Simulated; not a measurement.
# Mg_i (6-fold void) in MgH2 (Pbcn), charge −1, part 2 of 3

Wanted: the geometry of Mg_i (6-fold void) at charge −1 in MgH2 (Pbcn), and the states that it brings. We take a cell of 96 host atoms with 1 Mg put in.

Plane-wave PAW DFT, PBEsol; relaxation and single points of a defect supercell at fixed charge in a uniform background.

So far: The structure; Geometry, PBEsol.

## 3. Single point on the relaxed structure

Level of this step: plane-wave PAW DFT, PBEsol; single point of a charged defect supercell on the structure relaxed with PBEsol.

Defect states can disperse in a cell of this size, so the energy is taken again at a 2×2×2 shifted mesh, on the relaxed structure. This run also reports how far each state near the gap is spread, and the spin density at the nuclei.

The sampling is now a 2×2×2 shifted mesh.

Input file qm1_M1.point/input.yaml:

```yaml
crystal:
  checkpoint: "../qm1_M1.relax.run"
  host: checkpoint
total_charge: -1
basis:
  ecutwfc: 420
  xc_grid: 2
hamiltonian:
  xc: pbesol
kpoints:
  mp_grid: { grid: [2, 2, 2], shift: [0.5, 0.5, 0.5] }
magnetization:
  spin_polarized: true
  initial_magnetization: 1
  spin_locking: { lock_magnetization: hard }
scf:
  occupations: { method: fermi_dirac, width: 0.01 }
  max_iter: 80
output:
  forces: true
  eigenvalues: true
  charged_corrections:
    epsilon: [4.23, 4.33, 4.34]
    static_epsilon: [11.82, 11.4, 11.83]
    defect_position: [0.255245, 0.312517, 0.117959]
  eigenstates: { localisation: true }
  populations: true
  efg: {}
  band_densities: [{ bands: [v1, v1] }, { bands: [c1, c1] }]
  write_density: true
  write_potential: true
  volumetric_format: npy
checkpoint:
  read: "../qm1_M1.relax.run"
  write: "../qm1_M1.point.run"
  compress: false
  write_wavefunctions: false
  write_every: 100000
```

Started as:

```console
$ dft run input.yaml --threads 4 --pin off --max-ram 7536MiB --backend cpu --events-out ev --progress --plain --runs-dir out
```

Numbers of over 12 decimals in the logs are rounded to 6 here.

The program printed:

```text
[...]
crystal.checkpoint: the structure is that of <dir>, a `relax` run, at its step 17: its result, under pbesol at a charge of -1 e; 97 atoms read, 0 with a starting moment; crystal.structure_sha256 for this input is
[...]
Crystal: 97 atoms, lattice volume = 945.341 Å³
Basis set: ecut = 420 eV, 18469 PW (Γ), exchange–correlation on 120×150×144 points (8 copies of the dense FFT grid, shifted against one another)
Bands: 295, of which v1, the nominal top of the filled ones, is band 198 counted from 1 (197 counted from 0)
Symmetry: 1 space group operations
[...]
k-points: 4 of 8 (time reversal used)
[...]
Stability of the state it starts from, as read at its close in the collinear treatment: not read negative (Ritz values of 1 − χ₀K, real part plus size of imaginary part, from 1.0 to 1.3, by its mixing steps under no symmetry); [...]
Starting moments: Σ|m| = 1 μB on 97 of 97 sites; this step starts from the density that it was given
[...]
iter 1 solved again at ethr=1.40e-6 eV; its pass at ethr=3.10e-3 eV (dr2=5.54e-3 eV) is discarded
[...]
SCF iter   8: F=-64107.542973 eV  HF=-64107.542973 eV  |F-HF|=1.16e-10  |Δ(HF+E_count)|=   2.82e-9  Δρ=9.80e-8 (↑9.80e-8 ↓8.82e-8)  dr2=1.67e-10  dr2_m=6.53e-11  M=1.000 μB ∫|m|=1.076 μB  ethr=1.00e-12  ⟨swp⟩=6.0  Hψ=8093  notcnv=0
SCF 1 converged in 8 iterations: F = -64107.542973 eV  dr2 = 1.67e-10
[...]
SCF converged after 8 iterations
[...]
Magnetization: 1.0000 μB (198.0000 up, 197.0000 down)
Absolute magnetization: 1.0762 μB (∫|ρ↑−ρ↓|, with the PAW one-centre terms)
[...]
Per-site moments (μB) at R_I (Å): [(0.00479704, 0.775784), (0.00280093, 0.788261), (0.0040404, 0.772399), [... 94 left out ...]
Free energy (F): -64107.542973 eV
[...]
Internal energy: -64107.542963 eV  (E = F + TS)
E sigma→0 (E₀):  -64107.542968 eV
Entropy (-TS):   -0.000010 eV (-0.000 meV/atom)
Fermi energy:    6.172237 (↑ 6.260961, ↓ 5.683992) eV
[...]
--- Forces (eV/Å), atoms counted from 1 ---
  atom   1  Mg     0.03637143    -0.03142531    -0.00479609
  atom   2  Mg     0.03877631    -0.02492394     0.01113866
  atom   3  Mg     0.00273462     0.02802559    -0.01201136
  [... 1 atom left out ...]
  atom   5  H     -0.01514233     0.00225554     0.00890250
  atom   6  H     -0.01266225     0.00881135    -0.00577547
  [... 1 atom left out ...]
  atom   8  H     -0.01770504     0.00347361    -0.00294843
  [... 1 atom left out ...]
  atom  10  H     -0.01317582     0.00372411    -0.03623079
  atom  11  H      0.01520986     0.00006368    -0.00311119
  [... 1 atom left out ...]
  atom  13  Mg    -0.01193082    -0.01771247     0.00235397
  [... 5 atoms left out ...]
  atom  19  H      0.05037235     0.00488939     0.04313011
  [... 77 atoms left out ...]
  atom  97  Mg     0.01188536    -0.03635694     0.01570384
  max |Σ_I F_I| component: 2.37e-6 eV/Å
--- PAW observables at the nuclei: V_zz in 10²¹ V/m², potentials from the cell's mean, atoms counted from 1 ---
  atom   1  Mg V_zz =    +0.775757   η = 0.4064   by run symmetry: allowed
            electrostatic potential = -1097.437781 V   contact ρ = 7763.393219 e/Å³   contact ρ_s (e/Å³): all electrons +0.434772, valence +0.434972
  [... 2 lines on atoms farther from the defect left out ...]
  atom   3  Mg V_zz =    +0.358800   η = 0.7953   by run symmetry: allowed
[...]
atom   5  H  V_zz =    -0.204189   η = 0.1317   by run symmetry: allowed
[...]
atom   6  H  V_zz =    -0.354500   η = 0.4281   by run symmetry: allowed
[...]
atom   8  H  V_zz =    -0.199653   η = 0.0825   by run symmetry: allowed
[...]
atom  10  H  V_zz =    -0.458859   η = 0.7420   by run symmetry: allowed
[...]
atom  11  H  V_zz =    -0.470080   η = 0.7610   by run symmetry: allowed
[...]
atom  13  Mg V_zz =    +0.757122   η = 0.2501   by run symmetry: allowed
[...]
atom  19  H  V_zz =    -0.380518   η = 0.4327   by run symmetry: allowed
[...]
atom  97  Mg V_zz =    +0.238316   η = 0.2459   by run symmetry: allowed
[...]
F Makov-Payne    = n/a  (the rows are of the electrons' constant alone; dft place-levels tells what screens the charge)
[...]
--- Band table (eV; the first three rows and the last of 8) ---
[...]
[... further k-points left out ...]
--- Löwdin populations: 97 sites ---
  site symbol       q [e]    m [muB]
     0     Mg      8.6182     0.0358
     1     Mg      8.8597     0.0171
     2     Mg      8.6227     0.0286
  [... 1 atom left out ...]
     4      H      1.6551    -0.0011
     5      H      1.6595    -0.0011
  [... 1 atom left out ...]
     7      H      1.6559    -0.0014
  [... 1 atom left out ...]
     9      H      1.6594    -0.0005
    10      H      1.6606    -0.0002
  [... 1 atom left out ...]
    12     Mg      8.6183     0.0371
  [... 5 atoms left out ...]
    18      H      1.6585    -0.0014
  [... 77 atoms left out ...]
    96     Mg      8.6419     0.0051
  spilling = 0.009974 (of n_electrons = 395.000000)
--- Band densities, each state counted as filled ---
  window                                       electrons  max residual (eV)  cut levels
  bands: [v1, v1]                    1.000000 + 1.000000             3.0e-4           0
  bands: [c1, c1]                    1.000000 + 1.000000             2.9e-4           0
```

Run time: 3.8 min. Hardware: 4 threads of Arm Neoverse V1, shared host; peak memory 5.2 GiB.

Under PBEsol at a 2×2×2 shifted mesh the largest force component on this structure is 0.05 eV/Å.

States next to the filling edge at the first k-point, on the run's own zero (eigenstates.tsv). The participation number counts the atoms that a state is spread over, of 97; bands count from 0.

```tsv
spin	band	energy (eV)	occupation	participation	largest share on	share
down	191	2.149	1.00	39.2	H46	0.06
down	192	2.188	1.00	41.5	H71	0.05
down	193	2.222	1.00	50.2	H31	0.04
down	194	2.333	1.00	43.9	H56	0.07
down	195	2.402	1.00	29.1	H56	0.09
down	196	5.189	1.00	17.5	Mg50	0.13
down	197	6.172	0.00	86.4	H8	0.02
down	198	6.428	0.00	85.2	Mg2	0.02
down	199	6.594	0.00	80.1	Mg1	0.02
down	200	6.695	0.00	75.8	Mg2	0.03
down	201	6.749	0.00	78.5	H58	0.03
up	192	2.177	1.00	42.0	H34	0.05
up	193	2.211	1.00	49.8	H31	0.04
up	194	2.321	1.00	44.2	H56	0.07
up	195	2.389	1.00	29.3	H56	0.09
up	196	5.162	1.00	17.7	Mg50	0.13
up	197	6.090	1.00	84.0	H8	0.02
up	198	6.379	0.00	84.4	Mg2	0.02
up	199	6.535	0.00	79.8	Mg1	0.02
up	200	6.639	0.00	74.0	Mg2	0.04
up	201	6.699	0.00	80.2	Mg64	0.03
up	202	6.753	0.00	72.1	H21	0.03
```

Under PBEsol at the first k-point of a 2×2×2 shifted mesh, the highest filled state is spin up, spread over 84 of 97 atoms, and the lowest empty one, 0.08 eV above it, is spin down, spread over 86 of 97 atoms.

Löwdin populations of the atoms near the centre, and their excess over far atoms of the same element, which can also hold differences between inequivalent host sites (the log counts sites from 0):

```tsv
atom	distance from the centre (Å)	electrons	excess
Mg97	0.13	8.642	0.043
H5	1.84	1.655	-0.014
H19	1.84	1.659	-0.011
H8	1.85	1.656	-0.014
H11	1.97	1.661	-0.009
H10	1.98	1.659	-0.010
H6	2.00	1.659	-0.010
Mg13	2.80	8.618	0.019
```

The atoms' spheres hold 0.14 of the 1 μB, none over 0.01 μB.

Contact couplings A = (2/3) μ0 ge μB gN μN ρs / (2S h), for each element's most abundant magnetic isotope:

```tsv
atom	isotope	distance from the centre (Å)	contact spin density (e/Å³)	A (MHz)
Mg27	25Mg	3.01	0.568	-23.0
Mg13	25Mg	2.80	0.446	-18.1
Mg1	25Mg	2.90	0.435	-17.6
Mg3	25Mg	2.87	0.403	-16.4
Mg14	25Mg	5.38	0.349	-14.2
Mg40	25Mg	5.06	0.322	-13.1
Mg62	25Mg	5.31	0.310	-12.6
Mg16	25Mg	3.65	0.305	-12.4
Mg76	25Mg	5.09	0.289	-11.7
Mg51	25Mg	5.08	0.289	-11.7
```

Spin density in the ac plane at fractional y = 0.313, through the centre, with atoms of H and Mg within 0.45 Å of it.

Ten even steps from '0' (-4.81 × 1e-3 e/Å³) to '9' (9.44 × 1e-3 e/Å³), each cell a mean:
```
5678887420244555555543224
5689998642234455555543124
4568888754434444554443334
3444566655443333444433333
3221234444443322233333333
3433333334444333333333333
4566543333334444433333333
4577644444433444443333433
4466554455544444444444444
4444444556654434443444444
3333334456654333333344444
3333333344544333333333443
3444443321233333333333223
3445555432233333333333233
4445566766544333334444444
4334567888765432344555544
4321357888765421345555554
4431245676654433344555444
5554334544444333444444445
5665433333333333333333334
5555433334454433333333334
4443333345665433333333333
4433444345666544333344333
4456665433455554444444333
```
Columns run along a (9.0 Å), rows up along c (9.8 Å). Atoms in or near the plane, at fractional coordinates: H at (0.12, 0.28), H at (0.38, 0.47), Mg at (0.00, 0.62), H at (0.12, 0.78), H at (0.38, 0.96), H at (0.60, 0.31), H at (0.89, 0.46), Mg at (0.50, 0.63), H at (0.61, 0.80), H at (0.90, 0.94), Mg at (0.25, 0.12).

Valence density in the ac plane at fractional y = 0.313, through the centre, with atoms of H and Mg within 0.45 Å of it. It is the smooth field of the valence electrons, not physical close to the nuclei.

Ten steps, logarithmic in the rise over the least value, from '_' (0 e/Å³) to '@' (21 e/Å³), each cell a mean:
```
______________..--==--..________________..::----..
______________..::--::..________________..::==--..
________________......________....________..::::..
__........________________..::::::..______________
__..::--::..______________..--==--..______________
__..----::..______________..::--::..______________
......::..______________..........________________
++--..________________--++++::________________..==
%%++..______________..**@@%%==________________==%%
%%++..______________..==####--________________--##
--..______________......::::..______________....::
______________..::::::..__________________..::::..
______________..::==--..________________..--==--..
______________..::::::..________________..::--::..
________________......______......________......__
____..::..________________..::--::..______________
__..----::..______________..--==::..______________
__..----::..______________..::::....______________
__....::......______________......________________
______....==**==..________..--::..__________..::..
________::%%@@%%--________--++==..________..==++--
________::##@@##::________::==--..________..--==::
__________::--::......______....____________......
______________..::::::..__________________........
```
Columns run along a (9.0 Å), rows up along c (9.8 Å). Atoms in or near the plane, at fractional coordinates: H at (0.12, 0.28), H at (0.38, 0.47), Mg at (0.00, 0.62), H at (0.12, 0.78), H at (0.38, 0.96), H at (0.60, 0.31), H at (0.89, 0.46), Mg at (0.50, 0.63), H at (0.61, 0.80), H at (0.90, 0.94), Mg at (0.25, 0.12).

Electrostatic potential energy in the ac plane at fractional y = 0.313, through the centre, with atoms of H and Mg within 0.45 Å of it. With pseudopotentials it is smooth inside the atoms' cores, unlike the true potential.

Ten even steps from '0' (-40 eV) to '9' (8 eV), each cell a mean:
```
9999999960499999999998569
9999999985799999999997149
9999999999999999999999889
9999998999999997899999999
9974799999999960599999999
9963799999999985899999999
7888999999987789999999988
2589999999852268999999863
0279999999720038999999840
0379999999730048999999850
5789999999875679999999875
8899999997888899999999888
9999999972599999999996269
9999999987899999999997479
9999998999999999999899999
9998999999999975899999999
9953799999999951799999999
9952799999999987999999999
9998887889999888999999888
8998732378998645799998657
7898500048987402689997314
7898600058987534799997425
8999864678998877899998777
9999988887899999999999889
```
Columns run along a (9.0 Å; values clipped at the 3rd and 97th percentile), rows up along c (9.8 Å). Atoms in or near the plane, at fractional coordinates: H at (0.12, 0.28), H at (0.38, 0.47), Mg at (0.00, 0.62), H at (0.12, 0.78), H at (0.38, 0.96), H at (0.60, 0.31), H at (0.89, 0.46), Mg at (0.50, 0.63), H at (0.61, 0.80), H at (0.90, 0.94), Mg at (0.25, 0.12).

(Part 2 of 3 ends here.)

[Logs are printed without paths, hosts, clocks, repeated set-up lines and the standing remarks that a program may print on its own settings, such as how far it seeks lower states.]

[Hosts, paths, dates, database ids (printed as entryN), source tags and the programs' standing remarks are cut or masked in the printed files.]

[A defect's name tells the site on which it was built; relaxed atoms can leave that site.]

[For some hosts the program warned that the k-mesh of the response run may be too coarse for force constants and the static dielectric constant; such warnings are not shown here.]
